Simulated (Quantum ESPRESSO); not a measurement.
# GaP (F-43m): potentials for phonons, part 2 of 3

Wanted: the same phonon run on GaP (F-43m) at several levels.

Quantum ESPRESSO 7.5; DFT LDA, scalar-relativistic, plane waves, PseudoDojo norm-conserving pseudopotentials.

So far, gap on the k-mesh (eV): step 2 (a first look) 1.50; step 3 (relaxing the cell and atoms) 1.41; step 4 (ground state) 1.39. The relaxed cell has a = 5.387 Å (conventional setting).

## 5. Zone-centre response

At q = 0 one unit cell holds all displacements; symmetry groups them into irreducible representations that are solved one by one. The response to a field gives ε∞ and the Born charges, which polar modes need.

Contents of ph.in:

```
phonons
&INPUTPH
  prefix = 'x'
  outdir = './tmp'
  fildyn = 'g.dyn'
  tr2_ph = 1.0d-18
  epsil  = .true.
/
0.000000000000 0.000000000000 0.000000000000
```

Launch:

```console
OMP_NUM_THREADS=1 mpirun -n 8 ph.x -nk 8 -in ph.in > ph.out
```

The program printed:

```text
[banners, grids, parts of the stress and lines that vanish by symmetry left out]
[banner, memory and clock lines left out]
Program PHONON v.7.5

     ./tmp/x.save/

     IMPORTANT: XC functional enforced from input :
     Exchange-correlation= PW
                           (   1   4   0   0   0   0   0)
     Any further DFT definition will be discarded
     Please, verify this is what you really want

     G-vector sticks info

     Reading collected, re-writing distributed wavefunctions in ./tmp/

     Number and degeneracy of irreps per q-point
       N         xq(1)         xq(2)         xq(3)   N irreps
       1   0.000000000   0.000000000   0.000000000       2
        3   3

     Calculation of q =    0.0000000   0.0000000   0.0000000

     phonons

     bravais-lattice index     =            2
     lattice parameter (alat)  =      10.1806  a.u.
     unit-cell volume          =     263.7900 (a.u.)^3
     number of atoms/cell      =            2
     number of atomic types    =            2
     kinetic-energy cut-off    =      80.0000  Ry
     charge density cut-off    =     320.0000  Ry
     convergence threshold     =      1.0E-18
     beta                      =       0.7000
     number of iterations used =            4
     Exchange-correlation= PW
                           (   1   4   0   0   0   0   0)

     celldm(1)=   10.18059  celldm(2)=    0.00000  celldm(3)=    0.00000
     celldm(4)=    0.00000  celldm(5)=    0.00000  celldm(6)=    0.00000

     crystal axes: (cart. coord. in units of alat)
               a(1) = ( -0.5000  0.0000  0.5000 )
               a(2) = (  0.0000  0.5000  0.5000 )
               a(3) = ( -0.5000  0.5000  0.0000 )

     reciprocal axes: (cart. coord. in units 2 pi/alat)
               b(1) = ( -1.0000 -1.0000  1.0000 )
               b(2) = (  1.0000  1.0000  1.0000 )
               b(3) = ( -1.0000  1.0000 -1.0000 )

     Atoms inside the unit cell:

     Cartesian axes

     site n.  atom      mass           positions (alat units)
        1  Ga     69.7230   tau(    1) = (    0.00000    0.00000    0.00000  )
        2  P      30.9738   tau(    2) = (   -0.25000    0.25000    0.25000  )

     Computing dynamical matrix for
                    q = (   0.0000000   0.0000000   0.0000000 )

     25 Sym.Ops. (with q -> -q+G )

     G cutoff =  840.1094  (  25605 G-vectors)     FFT grid: ( 45, 45, 45)
     number of k points=    72
                       cart. coord. in units 2pi/alat
        k(    1) = (   0.0000000   0.0000000   0.0000000), wk =   0.0011574
        k(    2) = (  -0.0833333   0.0833333  -0.0833333), wk =   0.0092593
        k(    3) = (  -0.1666667   0.1666667  -0.1666667), wk =   0.0092593
        [... further k-points left out ...]

     PseudoPot. # 1 for Ga read from file:
     ./pseudo/Ga.upf
     Pseudo is Norm-conserving + core correction, Zval = 13.0
     Using radial grid of 1858 points,  6 beta functions with:
                l(1) =   0
                l(2) =   0
                l(3) =   1
                l(4) =   1
                l(5) =   2
                l(6) =   2

     PseudoPot. # 2 for P  read from file:
     ./pseudo/P.upf
     Pseudo is Norm-conserving + core correction, Zval =  5.0
     Using radial grid of 1298 points,  6 beta functions with:
                l(1) =   0
                l(2) =   0
                l(3) =   1
                l(4) =   1
                l(5) =   2
                l(6) =   2

     Mode symmetry, T_d (-43m)  point group:

     Electric field:
     Dielectric constant
     Born effective charges as d Force / d E

     Atomic displacements:
     There are    2 irreducible representations

     Representation     1      3 modes -  To be done

     Representation     2      3 modes -  To be done

     Alpha used in Ewald sum =   2.8000

     Electric Fields Calculation

      iter #   1   av.it.:   8.5
      thresh= 1.000E-02 alpha_mix =  0.700 |ddv_scf|^2 =  8.274E-08

      iter #   2   av.it.:  16.7
      thresh= 2.876E-05 alpha_mix =  0.700 |ddv_scf|^2 =  6.123E-09

      iter #   3   av.it.:  16.6
      thresh= 7.825E-06 alpha_mix =  0.700 |ddv_scf|^2 =  4.971E-11

      iter #   4   av.it.:  17.6
      thresh= 7.051E-07 alpha_mix =  0.700 |ddv_scf|^2 =  5.166E-12

      iter #   5   av.it.:  17.2
      thresh= 2.273E-07 alpha_mix =  0.700 |ddv_scf|^2 =  1.505E-13

      iter #   6   av.it.:  15.8
      thresh= 3.879E-08 alpha_mix =  0.700 |ddv_scf|^2 =  2.688E-15

      iter #   7   av.it.:  16.8
      thresh= 5.184E-09 alpha_mix =  0.700 |ddv_scf|^2 =  7.363E-17

      iter #   8   av.it.:  17.5
      thresh= 8.581E-10 alpha_mix =  0.700 |ddv_scf|^2 =  8.556E-20

     End of electric fields calculation

          Dielectric constant in cartesian axis

          (      10.790166800       0.000000000       0.000000000 )
          (       0.000000000      10.790166800       0.000000000 )
          (       0.000000000       0.000000000      10.790166800 )

          Effective charges (d Force / dE) in cartesian axis without acoustic sum rule applied (asr)

           atom    1  Ga    Mean Z*:        2.04569
      Ex  (        2.04569       -0.00000       -0.00000 )
      Ey  (       -0.00000        2.04569       -0.00000 )
      Ez  (        0.00000        0.00000        2.04569 )
           atom    2  P     Mean Z*:       -2.05630
      Ex  (       -2.05630        0.00000        0.00000 )
      Ey  (        0.00000       -2.05630        0.00000 )
      Ez  (       -0.00000        0.00000       -2.05630 )

          Effective charges Sum: Mean:       -0.01061
             -0.01061        0.00000        0.00000
              0.00000       -0.01061        0.00000
             -0.00000        0.00000       -0.01061

          Effective charges (d Force / dE) in cartesian axis with asr applied:
           atom    1  Ga    Mean Z*:        2.05099
      E*x (        2.05099       -0.00000       -0.00000 )
      E*y (       -0.00000        2.05099       -0.00000 )
      E*z (        0.00000       -0.00000        2.05099 )
           atom    2  P     Mean Z*:       -2.05099
      E*x (       -2.05099        0.00000        0.00000 )
      E*y (        0.00000       -2.05099        0.00000 )
      E*z (       -0.00000        0.00000       -2.05099 )

     Representation #   1 modes #   1   2   3

     Self-consistent Calculation

      iter #   1   av.it.:   7.8
      thresh= 1.000E-02 alpha_mix =  0.700 |ddv_scf|^2 =  4.595E-08

      iter #   2   av.it.:  16.9
      thresh= 2.144E-05 alpha_mix =  0.700 |ddv_scf|^2 =  3.736E-09

      iter #   3   av.it.:  16.9
      thresh= 6.113E-06 alpha_mix =  0.700 |ddv_scf|^2 =  6.073E-11

      iter #   4   av.it.:  17.4
      thresh= 7.793E-07 alpha_mix =  0.700 |ddv_scf|^2 =  6.774E-12

      iter #   5   av.it.:  17.3
      thresh= 2.603E-07 alpha_mix =  0.700 |ddv_scf|^2 =  2.446E-14

      iter #   6   av.it.:  17.0
      thresh= 1.564E-08 alpha_mix =  0.700 |ddv_scf|^2 =  1.755E-16

[...]
End of self-consistent calculation

     Convergence has been achieved

     Representation #   2 modes #   4   5   6

     Self-consistent Calculation

[...]
iter #   3   av.it.:  17.7
      thresh= 8.684E-05 alpha_mix =  0.700 |ddv_scf|^2 =  6.713E-10

      iter #   4   av.it.:  17.7
      thresh= 2.591E-06 alpha_mix =  0.700 |ddv_scf|^2 =  1.535E-11

      iter #   5   av.it.:  17.2
      thresh= 3.918E-07 alpha_mix =  0.700 |ddv_scf|^2 =  2.269E-13

      iter #   6   av.it.:  17.2
      thresh= 4.764E-08 alpha_mix =  0.700 |ddv_scf|^2 =  5.038E-15

      iter #   7   av.it.:  16.7
      thresh= 7.098E-09 alpha_mix =  0.700 |ddv_scf|^2 =  1.639E-16

      iter #   8   av.it.:  17.4
      thresh= 1.280E-09 alpha_mix =  0.700 |ddv_scf|^2 =  2.723E-18

      iter #   9   av.it.:  17.0
      thresh= 1.650E-10 alpha_mix =  0.700 |ddv_scf|^2 =  5.272E-20

     End of self-consistent calculation

     Convergence has been achieved

     Number of q in the star =    1
     List of q in the star:
          1   0.000000000   0.000000000   0.000000000

          Dielectric constant in cartesian axis

          (      10.790166800       0.000000000       0.000000000 )
          (       0.000000000      10.790166800       0.000000000 )
          (       0.000000000       0.000000000      10.790166800 )

          Effective charges (d Force / dE) in cartesian axis without acoustic sum rule applied (asr)

           atom    1  Ga    Mean Z*:        2.04569
      Ex  (        2.04569       -0.00000       -0.00000 )
      Ey  (       -0.00000        2.04569       -0.00000 )
      Ez  (        0.00000        0.00000        2.04569 )
           atom    2  P     Mean Z*:       -2.05630
      Ex  (       -2.05630        0.00000        0.00000 )
      Ey  (        0.00000       -2.05630        0.00000 )
      Ez  (       -0.00000        0.00000       -2.05630 )

          Effective charges Sum: Mean:       -0.01061
             -0.01061        0.00000        0.00000
              0.00000       -0.01061        0.00000
             -0.00000        0.00000       -0.01061

          Effective charges (d Force / dE) in cartesian axis with asr applied:
           atom    1  Ga    Mean Z*:        2.05099
      E*x (        2.05099       -0.00000       -0.00000 )
      E*y (       -0.00000        2.05099       -0.00000 )
      E*z (        0.00000       -0.00000        2.05099 )
           atom    2  P     Mean Z*:       -2.05099
      E*x (       -2.05099        0.00000        0.00000 )
      E*y (        0.00000       -2.05099        0.00000 )
      E*z (       -0.00000        0.00000       -2.05099 )

     Diagonalizing the dynamical matrix

     q = (    0.000000000   0.000000000   0.000000000 )

 **************************************************************************
     freq (    1) =      -0.068971 [THz] =      -2.300618 [cm-1]
     freq (    2) =      -0.068971 [THz] =      -2.300618 [cm-1]
     freq (    3) =      -0.068971 [THz] =      -2.300618 [cm-1]
     freq (    4) =      10.947369 [THz] =     365.164913 [cm-1]
     freq (    5) =      10.947369 [THz] =     365.164913 [cm-1]
     freq (    6) =      10.947369 [THz] =     365.164913 [cm-1]
 **************************************************************************

     Mode symmetry, T_d (-43m)  point group:

     freq (   1-   3) =         -2.3  [cm-1]   --> T_2  G_15 P_4   I+R
     freq (   4-   6) =        365.2  [cm-1]   --> T_2  G_15 P_4   I+R
```

Elapsed: 5.4 min, on 8 MPI ranks of Intel Xeon at 2.70GHz, shared host; 43 min of CPU time.

Numbers from this step:

```yaml
miss_of_the_charge_sum_rule: 0.01061 e
largest_acoustic_frequency_at_the_zone_centre_before_the_sum_rule: -2.3 cm⁻¹
highest_optical_zone_centre_mode_no_lo_to_term: 365.2 cm⁻¹
lowest_optical_zone_centre_mode: 365.2 cm⁻¹
mean_high_frequency_dielectric_constant: 10.79
largest_born_charge_in_size_third_of_the_trace: 2.056 e
```

Born charge (rows field, columns displacement), before the sum rule (e), principal values of the symmetric part by kind of site:

```
atom  atoms with these values    low  middle   high   mean
 Ga1                        1   2.05    2.05   2.05   2.05
  P2                        1  -2.06   -2.06  -2.06  -2.06
```

In full for P2:

```
-2.06  0.00  0.00
 0.00 -2.06  0.00
 0.00  0.00 -2.06
```

High-frequency dielectric tensor:

```
10.79  0.00  0.00
 0.00 10.79  0.00
 0.00  0.00 10.79
```

The acoustic modes at Γ come out as far as 2.3 cm⁻¹ from zero, where they should vanish, a small numerical error; the Born charges miss their sum rule by 0.011 e, which is good.

## 6. Zone-centre analysis

A rigid shift of the crystal must cost nothing, but grids and finite bases break this; the acoustic sum rule is imposed before the matrix is diagonalised again. With Born charges the intensities follow, and the static dielectric tensor.

Contents of dynmat.in:

```
&INPUT
  fildyn = 'g.dyn'
  asr    = 'simple'
  fileig = 'dynmat.eig'
  lperm  = .true.
/
```

Launch:

```console
dynmat.x -in dynmat.in > dynmat.out
```

The program printed:

```text
[banner, memory and clock lines left out]
Program DYNMAT v.7.5

     Reading Dynamical Matrix from file g.dyn
     ...Force constants read
     ...epsilon and Z* read
     A direction for q was not specified:TO-LO splitting will be absent

     Polarizability (A^3 units)
     multiply by 0.234555 for Clausius-Mossotti correction
        30.453838    0.000000    0.000000
         0.000000   30.453838    0.000000
         0.000000    0.000000   30.453838

     IR activities are in (D/A)^2/amu units

# mode   [cm-1]    [THz]      IR
    1      0.00    0.0000    0.0000
    2      0.00    0.0000    0.0000
    3      0.00    0.0000    0.0000
    4    365.17   10.9474    4.5252
    5    365.17   10.9474    4.5252
    6    365.17   10.9474    4.5252

Electronic dielectric permittivity tensor (relative, adimensional)
        10.790167    0.000000    0.000000
         0.000000   10.790167    0.000000
         0.000000    0.000000   10.790167

 ... with zone-center polar mode contributions
        12.641780    0.000000    0.000000
         0.000000   12.641780    0.000000
         0.000000    0.000000   12.641780
```

Run time: 0.64 s. Hardware: 1 thread.

This step gave:

- mean static dielectric constant: 12.64

Unit eigenvectors of the mass-weighted matrix after the sum rule; no LO-TO term. Modes at Γ, with each element's share of the kinetic energy:

```
mode  frequency (cm⁻¹)  symmetry  Ga %  P %
   1               0.0  acoustic    69   31
   2               0.0  acoustic    69   31
   3               0.0  acoustic    69   31
   4             365.2        T2    31   69
   5             365.2        T2    31   69
   6             365.2        T2    31   69
```

Displacements in mode 5 (365.2 cm⁻¹), the largest set to 1:
```
Ga1  0.00  0.00 -0.44
P2   0.00  0.00  1.00
```

Degenerate modes summed, no LO-TO term. Lines of the infrared spectrum (strongest = 100):

```
position (cm⁻¹)  lines merged  label  IR intensity, relative
            365             3     T2                     100
```

Static dielectric tensor (ions relaxed, fixed cell):

```
12.64  0.00  0.00
 0.00 12.64  0.00
 0.00  0.00 12.64
```

The rule moves no optical mode by more than 0.1 cm⁻¹.

## 7. The LO-TO splitting (1 0 0)

A longitudinal polar mode sets up a macroscopic field that stiffens it; the term hangs on the direction from which q goes to zero.

Contents of dynmat.in:

```
&INPUT
  fildyn = 'g.dyn'
  asr    = 'simple'
  fileig = 'dynmat.eig'
  q(1)   = 1.0
  q(2)   = 0.0
  q(3)   = 0.0
/
```

Launch:

```console
dynmat.x -in dynmat.in > dynmat.out
```

The program printed:

```text
[banner, memory and clock lines left out]
Program DYNMAT v.7.5

     Reading Dynamical Matrix from file g.dyn
     ...Force constants read
     ...epsilon and Z* read

     Polarizability (A^3 units)
     multiply by 0.234555 for Clausius-Mossotti correction
        30.453838    0.000000    0.000000
         0.000000   30.453838    0.000000
         0.000000    0.000000   30.453838

     IR activities are in (D/A)^2/amu units

# mode   [cm-1]    [THz]      IR
    1     -0.00   -0.0000    0.0000
    2      0.00    0.0000    0.0000
    3      0.00    0.0000    0.0000
    4    365.17   10.9474    4.5252
    5    365.17   10.9474    4.5252
    6    395.26   11.8496    4.5252
```

Run time: 0.68 s. Hardware: 1 thread.

This step gave:

```yaml
highest_mode_moved_by_the_lo_to_term: 395.3 cm⁻¹
```

Zone-centre frequencies as printed; negative means imaginary. Modes:

```
mode  frequency (cm⁻¹)
   1                 0
   2                 0
   3                 0
   4             365.2
   5             365.2
   6             395.3
```

The field moves one mode, from 365 to 395 cm⁻¹; the others stay.

## 8. Relaxation, LDA, JTH PAW

Each level has its own equilibrium cell, and frequencies belong to that cell.

The potential files change with the level, under the same file names as before.

This step: DFT LDA, scalar-relativistic, plane waves, JTH PAW pseudopotentials (Quantum ESPRESSO 7.5).

Contents of relax.in:

```
&CONTROL
  calculation   = 'vc-relax'
  prefix        = 'x'
  outdir        = './tmp'
  pseudo_dir    = './pseudo'
  tprnfor       = .true.
  tstress       = .true.
  forc_conv_thr = 2.0d-05
  etot_conv_thr = 1.0d-07
  nstep         = 40
/
&SYSTEM
  ibrav       = 2
  celldm(1)   = 10.18058648
  nat         = 2
  ntyp        = 2
  ecutwfc     = 50.0
  ecutrho     = 250.0
  occupations = 'fixed'
  nbnd        = 11
/
&ELECTRONS
  conv_thr         = 1.0d-11
  mixing_beta      = 0.7
  electron_maxstep = 100
/
&IONS
/
&CELL
  press_conv_thr = 0.2
/
ATOMIC_SPECIES
 Ga     69.7230  Ga.upf
 P      30.9738  P.upf
ATOMIC_POSITIONS crystal
 Ga     0.000000000   0.000000000   0.000000000
 P      0.250000000   0.250000000   0.250000000
K_POINTS automatic
 10 10 10 0 0 0
```

Launch:

```console
OMP_NUM_THREADS=1 mpirun -n 8 pw.x -nk 8 -in relax.in > relax.out
```

The program printed:

```text
[banners, grids, parts of the stress and lines that vanish by symmetry left out]
[banner, memory and clock lines left out]
Program PWSCF v.7.5

[...]
kinetic-energy cutoff     =      50.0000  Ry
     charge density cutoff     =     250.0000  Ry
     scf convergence threshold =      1.0E-11
[...]
energy convergence thresh.=      1.0E-07
     force convergence thresh. =      2.0E-05
     press convergence thresh. =      2.0E-01
     Exchange-correlation= SLA PW NOGX NOGC
                           (   1   4   0   0   0   0   0)
[...]
24 Sym. Ops. (no inversion) found
[...]
number of k points=    47
[...]
End of self-consistent calculation
[...]
highest occupied, lowest unoccupied level (ev):     7.7493    9.1442
!    total energy              =    -325.69792286 Ry
[...]
convergence has been achieved in   9 iterations
[...]
charge density cutoff     =     250.0000  Ry
     scf convergence threshold =      1.0E-13
[...]
press convergence thresh. =      2.0E-01
     Exchange-correlation= SLA PW NOGX NOGC
                           (   1   4   0   0   0   0   0)
[...]
24 Sym. Ops. (no inversion) found
[...]
number of k points=    47
[...]
c_bands:  1 eigenvalues not converged
[...]
End of self-consistent calculation
[...]
highest occupied, lowest unoccupied level (ev):     7.7318    9.1289
!    total energy              =    -325.69792670 Ry
[...]
convergence has been achieved in  12 iterations
[...]
atom    1 type  1   force =    -0.00000000   -0.00000000   -0.00000000
     atom    2 type  2   force =     0.00000000    0.00000000    0.00000000
     Total force =     0.000000     Total SCF correction =     0.000000
[...]
total   stress  (Ry/bohr**3)                   (kbar)     P=        0.03
[...]
XML data file, charge density, pseudopotentials, collected wavefunctions
```

Elapsed: 19 s, on 8 MPI ranks; 2.4 min of CPU time.

Little changed from the start: no atom moved by 0.005 Å and no cell edge by 0.1 %.

Numbers from this step:

```
volume per atom   : 19.57 Å³
pressure          : 0.003000 GPa
gap on the k-mesh : 1.397 eV
```

## 9. Ground state, LDA, JTH PAW

Contents of scf.in:

```
&CONTROL
  calculation = 'scf'
  prefix      = 'x'
  outdir      = './tmp'
  pseudo_dir  = './pseudo'
  tprnfor     = .true.
  tstress     = .true.
/
&SYSTEM
  ibrav       = 2
  celldm(1)   = 10.18496914
  nat         = 2
  ntyp        = 2
  ecutwfc     = 50.0
  ecutrho     = 250.0
  occupations = 'fixed'
  nbnd        = 11
/
&ELECTRONS
  conv_thr         = 1.0d-12
  mixing_beta      = 0.7
  electron_maxstep = 100
/
ATOMIC_SPECIES
 Ga     69.7230  Ga.upf
 P      30.9738  P.upf
ATOMIC_POSITIONS crystal
 Ga     0.000000000   0.000000000   0.000000000
 P      0.250000000   0.250000000   0.250000000
K_POINTS automatic
 12 12 12 0 0 0
```

Launch:

```console
OMP_NUM_THREADS=1 mpirun -n 8 pw.x -nk 8 -in scf.in > scf.out
```

The program printed:

```text
[banners, grids, parts of the stress and lines that vanish by symmetry left out]
[banner, memory and clock lines left out]
Program PWSCF v.7.5

[...]
kinetic-energy cutoff     =      50.0000  Ry
     charge density cutoff     =     250.0000  Ry
     scf convergence threshold =      1.0E-12
[...]
Exchange-correlation= SLA PW NOGX NOGC
                           (   1   4   0   0   0   0   0)
[...]
24 Sym. Ops. (no inversion) found
[...]
number of k points=    72
[...]
End of self-consistent calculation
[...]
highest occupied, lowest unoccupied level (ev):     7.7315    9.1155
!    total energy              =    -325.69795833 Ry
[...]
convergence has been achieved in  11 iterations
[...]
atom    1 type  1   force =     0.00000000    0.00000000    0.00000000
     atom    2 type  2   force =     0.00000000    0.00000000   -0.00000000
     Total force =     0.000000     Total SCF correction =     0.000000
[...]
total   stress  (Ry/bohr**3)                   (kbar)     P=        0.05
[...]
XML data file, charge density, pseudopotentials, collected wavefunctions
```

The job ended after 8 s (8 MPI ranks).

Read from the output:

```yaml
pressure: 0.005 GPa
gap_on_the_k_mesh: 1.384 eV
```

(Continued in part 3 of 3.)

[Host names and launcher messages were left out of these logs when they were recorded.]

[Logs are printed without paths, hosts, clocks, repeated set-up lines and the standing remarks that a program may print on its own settings, such as how far it seeks lower states.]

[Hosts, paths, dates, database ids (printed as entryN), source tags and the programs' standing remarks are cut or masked in the printed files.]
